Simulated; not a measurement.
# MgH2 (Pbcn): H_i (6-fold void), q = −1, part 2 of 2

Wanted: the geometry of H_i (6-fold void) at charge −1 in MgH2 (Pbcn), and the states that it brings. We take a cell of 96 host atoms with 1 H put in.

Plane-wave PAW DFT, r2SCAN; relaxation and single points of a defect supercell at fixed charge in a uniform background.

So far: Starting point; Relaxation, r2SCAN.

## Step 3: Single point

Level of this step: plane-wave PAW DFT, r2SCAN; single point of a charged defect supercell on the structure relaxed with r2SCAN.

This run also reports how far each state near the gap is spread.

The input, qm1.point/input.yaml:

```yaml
crystal:
  checkpoint: "../qm1.relax.run"
  host: checkpoint
total_charge: -1
basis:
  ecutwfc: 500
  xc_grid: 2
hamiltonian:
  xc: r2scan
kpoints:
  mp_grid: { grid: [1, 1, 1] }
scf:
  occupations: { method: fixed }
  max_iter: 60
output:
  forces: true
  eigenvalues: true
  charged_corrections:
    epsilon: [4.21, 4.31, 4.31]
    static_epsilon: [11.71, 11.32, 11.39]
    defect_position: [0.0, 0.43716, 0.375]
  eigenstates: { localisation: true }
  populations: true
  band_densities: [{ bands: [v1, v1] }, { bands: [c1, c1] }]
  write_density: true
  write_potential: true
  volumetric_format: npy
checkpoint:
  read: "../qm1.relax.run"
  write: "../qm1.point.run"
  compress: false
  write_wavefunctions: false
  write_every: 100000
```

Run with:

```sh
dft run input.yaml --threads 4 --pin off --max-ram 6594MiB --backend cpu --events-out ev --progress --plain --runs-dir out
```

Numbers of over 12 decimals in the logs are rounded to 6 here.

The log of the run:

```text
[...]
crystal.checkpoint: the structure is that of <dir>, a `relax` run, at its step 18: its result, under r2scan at a charge of -1 e; 97 atoms read, 0 with a starting moment; crystal.structure_sha256 for this input is
[...]
Crystal: 97 atoms, lattice volume = 948.572 Å³
Basis set: ecut = 500 eV, 24133 PW (Γ), exchange–correlation on 144×160×144 points (8 copies of the dense FFT grid, shifted against one another)
Bands: 290, of which v1, the nominal top of the filled ones, is band 193 counted from 1 (192 counted from 0)
Symmetry: 1 space group operations
[...]
k-points: 1
[...]
SCF iter   1: F=—  HF=-62699.557953 eV  |F-HF|=—  |Δ(HF+E_count)|=         —  Δρ=1.18e-6  dr2=1.12e-8  dr2_τ=2.44e-10  ethr=9.22e-12  ⟨swp⟩=3.0  Hψ=674  notcnv=0
[...]
SCF iter   2: F=-62699.557953 eV  HF=-62699.557953 eV  |F-HF|=5.47e-9  |Δ(HF+E_count)|=   8.80e-9  Δρ=7.34e-7  dr2=4.62e-9  dr2_τ=8.99e-11  ethr=2.91e-12  ⟨swp⟩=6.0  Hψ=1123  notcnv=0
SCF 1 converged in 2 iterations: F = -62699.557953 eV  dr2 = 4.62e-9
[...]
SCF converged after 2 iterations
Free energy (F): -62699.557953 eV
[...]
Internal energy: -62699.557953 eV  (E = F + TS)
E sigma→0 (E₀):  -62699.557953 eV
Fermi energy:    2.879041 eV
[...]
--- Forces (eV/Å), atoms counted from 1 ---
  atom   1  Mg     0.00260243     0.00142706     0.00191730
  atom   2  Mg     0.00075524    -0.00108205     0.00006536
  [... 3 atoms left out ...]
  atom   6  H      0.00054228    -0.00060252    -0.00092945
  [... 7 atoms left out ...]
  atom  14  Mg    -0.00020830     0.00120783     0.00048354
  [... 13 atoms left out ...]
  atom  28  Mg     0.00066236     0.00026764    -0.00143566
  [... 7 atoms left out ...]
  atom  36  H     -0.00136440     0.00087782     0.00107552
  [... 12 atoms left out ...]
  atom  49  Mg    -0.00193643    -0.00040203    -0.00059140
  [... 3 atoms left out ...]
  atom  53  H     -0.00058110     0.00066453    -0.00073434
  [... 1 atom left out ...]
  atom  55  H      0.00153965     0.00062329     0.00304412
  [... 25 atoms left out ...]
  atom  81  H      0.00128566     0.00055966     0.00081679
  [... 15 atoms left out ...]
  atom  97  H     -0.00306385    -0.00784692     0.00014322
  max |Σ_I F_I| component: 2.33e-3 eV/Å
[...]
F Makov-Payne    = n/a  (the rows are of the electrons' constant alone; dft place-levels tells what screens the charge)
[...]
--- Band table (eV) ---
[...]
--- Löwdin populations: 97 sites ---
  site symbol       q [e]
     0     Mg      8.5040
     1     Mg      8.5193
  [... 3 atoms left out ...]
     5      H      1.7071
  [... 7 atoms left out ...]
    13     Mg      8.5075
  [... 13 atoms left out ...]
    27     Mg      8.5022
  [... 7 atoms left out ...]
    35      H      1.7084
  [... 12 atoms left out ...]
    48     Mg      8.5240
  [... 3 atoms left out ...]
    52      H      1.7099
  [... 1 atom left out ...]
    54      H      1.7043
  [... 25 atoms left out ...]
    80      H      1.7079
  [... 15 atoms left out ...]
    96      H      1.7102
  spilling = 0.006018 (of n_electrons = 386.000000)
--- Band densities, each state counted as filled ---
  window                                       electrons  max residual (eV)  cut levels
  bands: [v1, v1]                               2.000000             1.6e-9           0
  bands: [c1, c1]                               2.000000             1.5e-5           0
```

It took 7.8 s on 4 threads of Arm Neoverse V2, shared host; peak memory 1.4 GiB.

States next to the filling edge at the first k-point, on the run's own zero (eigenstates.tsv). The participation number counts the atoms that a state is spread over, of 97; bands count from 0.

| spin | band | energy (eV) | occupation | participation | largest share on | share |
| --- | --- | --- | --- | --- | --- | --- |
| both | 187 | 1.589 | 2.00 | 39.8 | H10 | 0.05 |
| both | 188 | 1.635 | 2.00 | 31.0 | H66 | 0.07 |
| both | 189 | 1.683 | 2.00 | 35.6 | H92 | 0.06 |
| both | 190 | 1.810 | 2.00 | 36.9 | H17 | 0.06 |
| both | 191 | 2.013 | 2.00 | 59.6 | H17 | 0.04 |
| both | 192 | 2.879 | 2.00 | 7.7 | H20 | 0.26 |
| both | 193 | 6.438 | 0.00 | 82.1 | Mg75 | 0.02 |
| both | 194 | 6.475 | 0.00 | 89.0 | Mg14 | 0.02 |
| both | 195 | 6.595 | 0.00 | 77.3 | Mg15 | 0.03 |
| both | 196 | 6.804 | 0.00 | 81.5 | H97 | 0.03 |
| both | 197 | 6.845 | 0.00 | 77.2 | H23 | 0.03 |

Under r2SCAN at the zone centre alone, the highest filled state is spread over 8 of 97 atoms, and the lowest empty one, 3.56 eV above it, is spread over 82 of 97 atoms.

Löwdin populations of the atoms near the centre, and their excess over far atoms of the same element, which can also hold differences between inequivalent host sites (the log counts sites from 0):

| atom | distance from the centre (Å) | electrons | excess |
| --- | --- | --- | --- |
| H97 | 1.43 | 1.710 | 0.001 |
| H6 | 1.93 | 1.707 | -0.002 |
| H55 | 1.96 | 1.704 | -0.005 |
| H36 | 2.01 | 1.708 | -0.001 |
| H53 | 2.04 | 1.710 | 0.001 |
| Mg1 | 2.16 | 8.504 | -0.017 |
| H81 | 2.17 | 1.708 | -0.001 |
| Mg49 | 2.31 | 8.524 | 0.003 |

Smooth density of the highest filled band in the ac plane at fractional y = 0.437, through the centre, with atoms of Mg and H within 0.45 Å of it.

Values in Å⁻³, 13 rows by 16 columns, each cell a mean:
```
0.00 0.00 0.00 0.00 0.00 0.00 0.00 0.00 0.00 0.00 0.00 0.00 0.00 0.00 0.00 0.00
0.00 0.00 0.00 0.00 0.00 0.00 0.01 0.01 0.00 0.00 0.00 0.00 0.00 0.00 0.00 0.00
0.00 0.00 0.00 0.00 0.00 0.02 0.06 0.04 0.01 0.00 0.00 0.00 0.00 0.00 0.00 0.00
0.00 0.00 0.01 0.01 0.01 0.01 0.07 0.05 0.02 0.00 0.00 0.00 0.00 0.00 0.00 0.00
0.00 0.00 0.02 0.09 0.09 0.02 0.01 0.01 0.01 0.00 0.00 0.00 0.00 0.00 0.00 0.00
0.04 0.03 0.01 0.08 0.12 0.04 0.00 0.00 0.00 0.00 0.00 0.00 0.00 0.00 0.00 0.02
0.08 0.10 0.02 0.01 0.02 0.01 0.00 0.00 0.00 0.00 0.00 0.00 0.00 0.00 0.00 0.02
0.03 0.04 0.02 0.00 0.00 0.00 0.00 0.00 0.00 0.00 0.00 0.00 0.00 0.00 0.00 0.01
0.00 0.00 0.00 0.00 0.00 0.00 0.00 0.00 0.00 0.00 0.00 0.00 0.00 0.00 0.00 0.00
0.00 0.00 0.00 0.00 0.00 0.00 0.00 0.00 0.00 0.00 0.00 0.00 0.00 0.00 0.00 0.00
0.00 0.00 0.00 0.00 0.00 0.00 0.00 0.00 0.00 0.00 0.00 0.00 0.00 0.00 0.00 0.00
0.00 0.00 0.00 0.00 0.00 0.00 0.00 0.00 0.00 0.00 0.00 0.00 0.00 0.00 0.00 0.00
0.00 0.01 0.01 0.00 0.00 0.00 0.00 0.00 0.00 0.00 0.00 0.00 0.00 0.00 0.00 0.00
```
Columns run along a (9.0 Å), rows up along c (9.8 Å). Atoms in or near the plane, at fractional coordinates: Mg at (0.24, 0.38), H at (0.36, 0.21), H at (0.14, 0.04), Mg at (0.25, 0.87), H at (0.40, 0.74), Mg at (0.74, 0.38), H at (0.86, 0.21), H at (0.63, 0.04), Mg at (0.75, 0.87), H at (0.87, 0.70), H at (0.63, 0.54).

Smooth density of the lowest empty band in the ac plane at fractional y = 0.437, through the centre, with atoms of Mg and H within 0.45 Å of it.

Values in units of 1e-3 Å⁻³, 13 rows by 16 columns, each cell a mean:
```
1.8 0.3 1.8 4.3 3.6 1.4 0.3 2.2 3.8 2.9 0.6 0.6 0.9 0.3 1.4 2.6
2.4 0.4 0.9 2.2 4.2 2.2 0.8 0.5 1.9 2.2 1.1 0.2 0.1 1.1 3.1 3.9
4.2 1.5 0.3 1.7 3.9 4.8 1.8 0.2 0.8 0.7 0.2 0.7 0.7 0.5 2.7 4.9
6.0 3.7 0.9 0.4 1.3 1.4 0.5 0.6 0.7 0.1 0.8 3.1 3.7 1.4 1.3 4.8
4.2 3.4 1.7 1.0 0.9 1.2 2.4 3.2 1.8 0.2 2.0 5.4 6.0 3.0 0.4 2.2
1.1 0.6 0.3 0.4 0.9 2.1 4.5 6.0 4.1 0.8 2.3 5.5 5.0 2.2 0.2 0.5
0.1 0.9 2.4 2.1 0.6 0.4 2.4 4.9 4.8 2.1 0.5 2.0 2.1 0.6 0.1 0.3
0.2 1.0 3.1 3.0 1.8 0.4 0.5 2.4 3.7 3.0 1.1 0.2 0.2 0.4 1.0 1.0
1.4 0.3 1.3 2.5 3.1 1.9 0.2 1.2 2.7 2.5 1.0 0.2 0.3 0.6 2.0 2.6
4.1 1.5 0.4 2.3 3.9 2.0 0.3 1.7 2.3 1.1 0.2 1.5 2.0 0.6 1.7 4.4
6.1 3.5 0.6 0.3 0.9 0.3 1.8 3.8 3.0 0.6 0.8 3.9 5.3 2.4 0.8 4.4
5.3 3.8 0.8 0.2 0.2 0.3 2.7 5.4 4.5 1.1 1.3 5.3 5.7 2.4 0.3 2.8
3.1 1.6 0.7 2.4 2.0 0.3 1.6 4.8 5.5 2.5 0.7 3.5 3.5 1.1 0.3 2.1
```
Columns run along a (9.0 Å), rows up along c (9.8 Å). Atoms in or near the plane, at fractional coordinates: Mg at (0.24, 0.38), H at (0.36, 0.21), H at (0.14, 0.04), Mg at (0.25, 0.87), H at (0.40, 0.74), Mg at (0.74, 0.38), H at (0.86, 0.21), H at (0.63, 0.04), Mg at (0.75, 0.87), H at (0.87, 0.70), H at (0.63, 0.54).

Valence density in the ac plane at fractional y = 0.437, through the centre, with atoms of Mg and H within 0.45 Å of it. It is the smooth field of the valence electrons, not physical close to the nuclei.

Values in e/Å³, 13 rows by 16 columns, each cell a mean:
```
 0  0  0  0  1  0  0  0  0  0  0  0  1  0  0  0
 0  0  0  5 12  1  0  0  0  0  0  6 10  1  0  0
 0  0  0  1  1  0  0  0  0  0  0  1  1  0  0  0
 0  0  0  0  0  0  1  0  0  0  0  0  0  1  1  0
 0  0  0  0  0  0  0  0  0  0  0  0  0  0  0  0
 0  0  0  0  0  0  0  0  0  1  1  0  0  0  0  0
 0  0  0  0  0  0  0  0  0  0  1  0  0  0  0  0
 0  0  0  6  7  0  0  0  0  0  0  5  6  0  0  0
 0  0  0  4  4  0  0  0  0  0  0  4  5  0  0  0
 0  0  0  0  0  1  0  0  0  0  0  0  0  1  0  0
 0  0  0  0  0  1  1  0  0  0  0  0  0  1  1  0
 0  0  0  0  0  0  0  0  0  0  0  0  0  0  0  0
 0  1  1  0  0  0  0  0  0  1  1  0  0  0  0  0
```
Columns run along a (9.0 Å), rows up along c (9.8 Å). Atoms in or near the plane, at fractional coordinates: Mg at (0.24, 0.38), H at (0.36, 0.21), H at (0.14, 0.04), Mg at (0.25, 0.87), H at (0.40, 0.74), Mg at (0.74, 0.38), H at (0.86, 0.21), H at (0.63, 0.04), Mg at (0.75, 0.87), H at (0.87, 0.70), H at (0.63, 0.54).

## Step 4: What came out

```
charge                                                                 : −1
total moment                                                           : none, the run has no spin polarisation
energy gained in the first finished relaxation of this state as set up : 2.18 eV, from the start as set up
largest displacement from the places given at the start                : 1.43 Å
neighbours of H97                                                      : Mg 2.00, Mg 2.02, H 2.15, Mg 2.17, Mg 2.25, H 2.31, H 2.33 Å
highest filled state at the first k-point                              : spread over 8 of 97 atoms
lowest empty state at the first k-point                                : 3.56 eV above it, spread over 82 of 97 atoms
```

**Reading.** At charge −1 the cell relaxes by 2.18 eV from its start (a figure that depends in part on that start) in its first finished relaxation; after the last one (r2SCAN) atoms stand up to 1.43 Å from the places given at the start; at the first k-point the highest filled state is spread over 8 of 97 atoms and the lowest empty one lies 3.56 eV above it. The energy fell by 2.176 eV from the randomly displaced start; against the sites as typed, H97 ends farthest off, by 1.43 Å, once the mean shift is taken out. H97 ends 1.43 Å from where it was put, so the defect's name tells the start alone. Limits: sampling at the zone centre alone can move energies of charged and open-shell states by tenths of an eV or more in cells of this size; the images are only 9.0 Å apart; r2SCAN makes the gap too small and tends to spread out bound carriers.

[Logs are printed without paths, hosts, clocks, repeated set-up lines and the standing remarks that a program may print on its own settings, such as how far it seeks lower states.]

[Hosts, paths, dates, database ids (printed as entryN), source tags and the programs' standing remarks are cut or masked in the printed files.]

[A defect's name tells the site on which it was built; relaxed atoms can leave that site.]

[For some hosts the program warned that the k-mesh of the response run may be too coarse for force constants and the static dielectric constant; such warnings are not shown here.]
